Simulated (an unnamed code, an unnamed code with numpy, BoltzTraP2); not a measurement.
# Band extrema and thermoelectric coefficients of CuI, part 2 of 2

How do electrons and holes move in CuI? Find the band edges, their curvature and the transport coefficients against doping.

unnamed code; DFT LDA, scalar-relativistic, plane waves, PAW.

So far, gap on the ground-state mesh (eV): step 2 (a first look on a coarse mesh) 1.47; step 3 (relaxing cell and atoms, k-mesh 9×9×4, smearing width 0.02 eV) 1.56; step 9 (k-mesh 9×9×4, smearing width 0.01 eV, other band count) 1.56.

### 10. Boltzmann transport at constant relaxation time

Boltzmann transport with one relaxation time: doping only moves the chemical potential, and τ drops out of the Seebeck and Hall coefficients.

This step: DFT LDA, scalar-relativistic, plane waves, PAW (unnamed code with numpy post-processing).

This step gave:

| Quantity | Value |
| --- | --- |
| hole density-of-states mass at 300 K | 3.03 m_e, all valleys |
| electron density-of-states mass at 300 K | 0.204 m_e, all valleys; rough where light |
| gap used | 1.563 eV |

Rigid bands, constant relaxation time; rows that the mesh does not resolve are left out; y agrees with x. Transport, by row, the first 40 of 47 rows:

```tsv
T (K)	doping (cm^-3, + holes)	mu - E_VBM (eV)	S x (uV/K)	S z (uV/K)	sigma/tau x (1/(Ω m s))	sigma/tau z (1/(Ω m s))	kappa_e/tau x (W/(m K s))	kappa_e/tau z (W/(m K s))	S² sigma/tau x (W/(m K² s))	S² sigma/tau z (W/(m K² s))	R_H, B along z (cm³/C)	Lorenz number (1e-8 V²/K²)	conductivity mass (m_e)	minority/majority carriers	mean S with tau ~ 1/DOS (uV/K)
300	-1.00e21	2.285	-38	-32.1	5.62e19	1.00e20	4.06e14	7.16e14	8.11e10	1.03e11	-0.00601	2.39	0.397	5.50e-40	-7.1
300	-3.00e20	2.11	-43.5	-43.1	1.88e19	3.73e19	1.57e14	3.01e14	3.56e10	6.92e10	-0.0209	2.74	0.338	1.60e-36	44.4
300	-1.00e20	1.888	-31	-35	8.11e18	1.44e19	5.81e13	1.05e14	7.79e9	1.77e10	-0.0631	2.41	0.276	2.50e-32	-11.3
300	-3.00e19	1.721	-63.4	-67.5	2.98e18	4.81e18	2.02e13	3.32e13	1.20e10	2.19e10	-0.209	2.28	0.236	5.50e-29	-32.5
300	-3.00e18	1.581	-200.6	-203.9	3.41e17	5.18e17	1.96e12	3.07e12	1.37e10	2.15e10	-2.1	1.94	0.211	1.20e-25	-156.6
300	-1.00e18	1.545	-288.3	-291.4	1.15e17	1.74e17	6.42e11	1.00e12	9.57e9	1.48e10	-6.3	1.88	0.209	1.50e-24	-241.9
300	-1.00e17	1.482	-483.4	-486.3	1.16e16	1.75e16	6.35e10	9.90e10	2.71e9	4.13e9	-63	1.85	0.208	1.70e-22	-435.8
300	1.00e17	0.1859	838.4	837.9	1.72e15	1.17e15	9.69e9	6.72e9	1.21e9	8.24e8	213	1.89	1.83	1.70e-22	789.7
300	1.00e18	0.1263	640	639.5	1.72e16	1.17e16	9.69e10	6.73e10	7.04e9	4.80e9	21.2	1.89	1.83	1.70e-24	591.3
300	3.00e18	0.0977	545.5	545	5.16e16	3.52e16	2.91e11	2.02e11	1.54e10	1.05e10	7.08	1.89	1.83	1.90e-25	496.8
300	1.00e19	0.0661	442.1	441.7	1.72e17	1.17e17	9.73e11	6.75e11	3.36e10	2.29e10	2.12	1.89	1.83	1.70e-26	393.6
300	3.00e19	0.0364	348.4	348.2	5.17e17	3.52e17	2.94e12	2.04e12	6.27e10	4.27e10	0.698	1.91	1.83	1.70e-27	300.5
300	1.00e20	6.00e-4	248.2	248.5	1.73e18	1.18e18	1.01e13	6.93e12	1.06e11	7.26e10	0.203	1.95	1.83	1.30e-28	202
300	3.00e20	-0.0406	163.8	164.7	5.17e18	3.52e18	3.19e13	2.18e13	1.39e11	9.56e10	0.0623	2.06	1.83	8.90e-30	120.3
300	1.00e21	-0.1107	93.2	92.9	1.67e19	1.15e19	1.15e14	7.98e13	1.45e11	9.89e10	0.0148	2.3	1.88	1.80e-31	50.2
600	-1.00e21	2.272	-71.5	-61.6	5.50e19	9.69e19	7.76e14	1.35e15	2.81e11	3.67e11	-0.00603	2.34	0.409	3.30e-20	-1.8
600	-3.00e20	2.08	-81	-78.1	1.89e19	3.65e19	3.46e14	6.24e14	1.24e11	2.22e11	-0.0209	2.95	0.341	4.50e-18	32.5
600	-1.00e20	1.876	-67.6	-74.8	7.90e18	1.42e19	1.20e14	2.17e14	3.61e10	7.97e10	-0.0636	2.53	0.281	7.00e-16	-22.5
600	-3.00e19	1.704	-118.6	-126.5	2.83e18	4.69e18	3.57e13	6.16e13	3.99e10	7.51e10	-0.211	2.14	0.245	6.60e-14	-73.3
600	-1.00e19	1.605	-192.1	-199.6	1.02e18	1.62e18	1.17e13	1.98e13	3.75e10	6.47e10	-0.633	1.98	0.231	1.30e-12	-143.3
600	-3.00e18	1.527	-287.2	-294.3	3.14e17	4.95e17	3.48e12	5.84e12	2.59e10	4.29e10	-2.11	1.9	0.226	2.00e-11	-236
600	-1.00e18	1.465	-379.2	-386.2	1.06e17	1.66e17	1.15e12	1.93e12	1.52e10	2.47e10	-6.33	1.87	0.224	2.00e-10	-327.2
600	-1.00e17	1.344	-576.4	-583.4	1.06e16	1.66e16	1.15e11	1.92e11	3.52e9	5.65e9	-63.3	1.86	0.224	2.10e-8	-524
600	1.00e17	0.4292	937.8	942.5	1.66e15	1.15e15	1.98e10	1.46e10	1.46e9	1.02e9	162	2.02	1.89	2.10e-8	874.8
600	1.00e18	0.3101	739.4	744.1	1.66e16	1.15e16	1.98e11	1.46e11	9.09e9	6.36e9	16.2	2.02	1.89	2.10e-10	676.5
600	3.00e18	0.2532	644.8	649.5	4.99e16	3.45e16	5.93e11	4.38e11	2.07e10	1.45e10	5.41	2.02	1.89	2.30e-11	581.9
600	1.00e19	0.1906	541.2	545.9	1.66e17	1.15e17	1.98e12	1.46e12	4.87e10	3.42e10	1.62	2.02	1.89	2.10e-12	478.3
600	3.00e19	0.133	447	451.8	4.98e17	3.45e17	5.94e12	4.39e12	9.96e10	7.03e10	0.537	2.02	1.89	2.30e-13	384.2
600	1.00e20	0.0678	345	350	1.66e18	1.15e18	1.99e13	1.47e13	1.97e11	1.41e11	0.158	2.03	1.89	1.90e-14	282.4
600	3.00e20	0.0029	255.3	260.8	4.94e18	3.43e18	6.02e13	4.46e13	3.22e11	2.33e11	0.05	2.07	1.91	1.80e-15	193
600	1.00e21	-0.0849	167.5	174.9	1.61e19	1.13e19	2.02e14	1.51e14	4.51e11	3.45e11	0.0127	2.13	1.95	1.00e-16	106.7
900	-1.00e21	2.251	-98.8	-88.8	5.32e19	9.28e19	1.11e15	1.96e15	5.19e11	7.32e11	-0.00609	2.33	0.424	2.00e-13	10.6
900	-3.00e20	2.042	-117.6	-112.4	1.87e19	3.50e19	5.24e14	9.09e14	2.58e11	4.42e11	-0.021	3.01	0.351	1.00e-11	17
900	-1.00e20	1.847	-117.1	-123.6	7.58e18	1.37e19	2.01e14	3.49e14	1.04e11	2.09e11	-0.0644	2.89	0.293	3.70e-10	-37.4
900	-3.00e19	1.672	-171.7	-181.3	2.64e18	4.49e18	5.68e13	9.88e13	7.79e10	1.48e11	-0.214	2.41	0.259	1.20e-8	-107.6
900	-1.00e19	1.556	-250.3	-260.1	9.35e17	1.55e18	1.83e13	3.18e13	5.85e10	1.05e11	-0.643	2.23	0.247	1.60e-7	-187.8
900	-3.00e18	1.45	-348	-357.9	2.87e17	4.70e17	5.43e12	9.40e12	3.48e10	6.02e10	-2.14	2.16	0.243	2.10e-6	-285.7
900	-1.00e18	1.361	-441	-450.8	9.63e16	1.57e17	1.80e12	3.12e12	1.87e10	3.19e10	-6.42	2.14	0.242	1.90e-5	-378.6
900	-1.00e17	1.181	-637.7	-647.9	9.68e15	1.58e16	1.93e11	3.21e11	3.94e9	6.62e9	-64.1	2.24	0.241	0.002	-576
900	1.00e17	0.698	972.5	945.4	1.59e15	1.15e15	1.07e11	1.49e11	1.51e9	1.03e9	122	9.29	1.95	0.002	-102
```

Mean of the diagonal. Seebeck coefficient against p-type doping:

```tsv
p-type doping (cm^-3)	300 K (μV/K)	600 K (μV/K)	900 K (μV/K)
1.0e17	838	939	964
1.0e18	640	741	802
3.0e18	545	646	708
1.0e19	442	543	604
3.0e19	348	449	510
1.0e20	248	347	407
3.0e20	164	257	315
1.0e21	93.1	170	219
```

The density of states has structure finer than the step of the table below, so its rows give means over 0.2 eV, whole bins alone (the curve runs from -1.5 to 3.06 eV). Peaks (eV: height): -0.52: 5.22, 3.00: 4.06.

The density of states by energy, zero at the valence-band maximum; means over each step:

energy (eV), density of states (states/eV/cell) and a bar:
```
     -1.4       7.60 ##############################
     -1.2       6.03 ########################
     -1.0       4.16 ################
     -0.8       4.05 ################
     -0.6       4.72 ###################
     -0.4       4.12 ################
     -0.2       2.40 #########
      0.0       0.37 #
      0.2       0.00 
      0.4       0.00 
      0.6       0.00 
      0.8       0.00 
      1.0       0.00 
      1.2       0.00 
      1.4       0.00 
      1.6       0.01 
      1.8       0.04 
      2.0       0.07 
      2.2       0.40 ##
      2.4       0.81 ###
      2.6       1.30 #####
      2.8       2.37 #########
```

Settings: bands on 18×18×8 points, 1512 star functions (5 a point), sums on 96×96×48; no shift of the gap.

The thermal density-of-states mass of electrons, 0.20 mₑ, agrees with 0.20 mₑ from the curvature and the valley count.

### 11. BoltzTraP2

A public code on the same bands checks the own sums.

This step: DFT LDA, scalar-relativistic, plane waves, PAW; rigid bands, constant relaxation time (BoltzTraP2 26.3.1).

Launch:

```
> btp2 -vv -n 2 interpolate -m 5 -e -0.1 -E 0.1 boltztrap.boltztrap
> btp2 -vv -n 2 integrate interpolation.bt2 250:800:250
```

The job ended after 3.8 s (2 threads of Intel Xeon Platinum 8488C (Sapphire Rapids), shared host; peak memory 0.8 GiB).

Resolved: 1.6 or more steps of the interpolation mesh to the thermal or Fermi wavevector, and some 400 points in the thermal shell; interpolated between the rows of .condtens and .halltens to the stated doping; y agrees with x. Transport, by row:

```tsv
T (K)	doping (cm^-3, + holes)	mu - E_VBM (eV)	S x (uV/K)	S z (uV/K)	sigma/tau x (1/(Ω m s))	sigma/tau z (1/(Ω m s))	kappa_e/tau x (W/(m K s))	kappa_e/tau z (W/(m K s))	R_H xyz, B along z (cm³/C)	resolved by the mesh
250	-1.00e21	2.286	-32.6	-31.1	5.90e19	1.02e20	3.16e14	5.64e14	-0.00567	no
250	-3.00e20	2.114	-50.3	-45.4	1.69e19	3.68e19	1.38e14	2.51e14	-0.0233	no
250	-1.00e20	1.894	-49.6	-76.9	8.74e18	1.35e19	4.42e13	8.18e13	-0.0572	no
250	-3.00e19	1.723	-47.7	-71.8	2.83e18	5.38e18	1.89e13	2.35e13	-0.222	no
250	-1.00e19	1.638	-108.6	-64.9	1.08e18	1.70e18	5.36e12	1.02e13	-0.636	no
250	-1.00e18	1.554	-256.1	-299.6	1.19e17	1.70e17	5.62e11	4.75e11	-6.19	no
250	1.00e18	0.0994	631	614.5	1.63e16	1.18e16	6.79e10	5.52e10	20.3	yes
250	1.00e19	0.0491	432.3	416.9	1.64e17	1.18e17	6.88e11	5.56e11	2.03	yes
250	3.00e19	0.024	337	323.7	5.01e17	3.54e17	2.11e12	1.68e12	0.677	yes
250	1.00e20	-0.0071	231.5	225.3	1.74e18	1.18e18	7.55e12	5.76e12	0.204	yes
250	3.00e20	-0.0447	139.8	144.5	5.28e18	3.51e18	2.73e13	1.82e13	0.0653	yes
250	1.00e21	-0.1129	76.2	77.1	1.72e19	1.15e19	9.46e13	6.61e13	0.0152	yes
500	-1.00e21	2.277	-61.4	-51.3	5.55e19	9.72e19	6.52e14	1.15e15	-0.00601	yes
500	-3.00e20	2.091	-68.1	-69.2	1.88e19	3.67e19	2.87e14	5.24e14	-0.0211	no
500	-1.00e20	1.883	-56.4	-69.7	8.07e18	1.41e19	9.61e13	1.76e14	-0.0624	no
500	-3.00e19	1.711	-101.7	-109.5	2.86e18	4.82e18	3.09e13	4.88e13	-0.212	no
500	-1.00e19	1.617	-170.8	-174	1.03e18	1.63e18	9.99e12	1.77e13	-0.637	no
500	-1.00e18	1.494	-353.7	-359.6	1.08e17	1.69e17	9.93e11	1.55e12	-6.39	no
500	1.00e18	0.2457	713.3	714.3	1.69e16	1.15e16	1.61e11	1.20e11	17.3	yes
500	1.00e19	0.146	515.2	516.2	1.69e17	1.15e17	1.63e12	1.21e12	1.72	yes
500	3.00e19	0.0977	420.9	422.3	5.06e17	3.46e17	4.91e12	3.64e12	0.572	yes
500	1.00e20	0.0425	318.6	320.9	1.69e18	1.15e18	1.66e13	1.22e13	0.169	yes
500	3.00e20	-0.0142	229.1	233	5.05e18	3.44e18	5.15e13	3.76e13	0.0538	yes
500	1.00e21	-0.0952	145.1	151.3	1.64e19	1.13e19	1.77e14	1.31e14	0.0135	yes
750	-1.00e21	2.263	-85.8	-74.6	5.42e19	9.44e19	9.49e14	1.67e15	-0.00606	yes
750	-3.00e20	2.062	-99.1	-95.2	1.88e19	3.59e19	4.40e14	7.75e14	-0.021	yes
750	-1.00e20	1.864	-91.7	-101.4	7.79e18	1.39e19	1.59e14	2.83e14	-0.0636	no
750	-3.00e19	1.69	-145	-153.2	2.73e18	4.60e18	4.51e13	7.83e13	-0.213	no
750	-1.00e19	1.583	-221.8	-229.5	9.70e17	1.58e18	1.46e13	2.55e13	-0.642	no
750	-1.00e18	1.415	-411.1	-418.5	1.00e17	1.62e17	1.44e12	2.47e12	-6.43	no
750	1.00e18	0.4126	773.2	779.7	1.62e16	1.13e16	2.32e11	1.71e11	14.3	yes
750	1.00e19	0.2634	575	581.5	1.62e17	1.13e17	2.34e12	1.72e12	1.43	yes
750	3.00e19	0.1917	480.7	487.3	4.86e17	3.39e17	7.02e12	5.15e12	0.475	yes
750	1.00e20	0.1115	378.1	384.9	1.62e18	1.13e18	2.34e13	1.72e13	0.141	yes
750	3.00e20	0.0338	286.8	294.2	4.82e18	3.38e18	7.06e13	5.15e13	0.045	yes
750	1.00e21	-0.0657	194.5	202.8	1.57e19	1.12e19	2.34e14	1.68e14	0.0118	yes
```

### 12. Summary of results

```yaml
gap: 1.563 eV, direct
valence_band_maximum: Γ
conduction_band_minimum: Γ
electron_masses_m: 0.154, 0.22, 0.22
hole_masses_along_100_from_the_top_branch_down_m: 3.03, 0.204
hole_masses_along_001_from_the_top_branch_down_m: 2.45, 2.45
seebeck_coefficient_at_300_k_p_type_1e19_cm_minus3_x_y_z: 442, 442, 442 µV/K
```

What this shows: CuI has a direct gap of 1.56 eV at this level, from Γ to Γ, with conductivity masses of 0.19 mₑ (from the curvature) for electrons and 1.8 mₑ (thermal average) for holes. The valence top is 2-fold degenerate, so holes have several branches whose masses depend on direction. At 1e20 cm⁻³ and 300 K the power factor over τ is larger for holes, by a factor of 8.6; equal relaxation times are assumed, which favours heavy bands. Between 1e17 and 1e18 cm⁻³ the Seebeck coefficient of holes falls by 198 µV/K, the (k/e) ln 10 = 198 µV/K a decade of a non-degenerate gas. Semilocal functionals usually give gaps that are too small, and light masses that are too light along with them. Spin–orbit coupling is left out, which can shift and split bands of the heavier elements. If the crystal is layered, the relaxed spacing and all that follows from it lack the dispersion forces that bind the layers.

[Launcher and loader lines and one remark on files are left out of these logs.]

[Logs are printed without paths, hosts, clocks, repeated set-up lines and the standing remarks that a program may print on its own settings, such as how far it seeks lower states.]

[Hosts, paths, dates, database ids (printed as entryN), source tags and the programs' standing remarks are cut or masked in the printed files.]
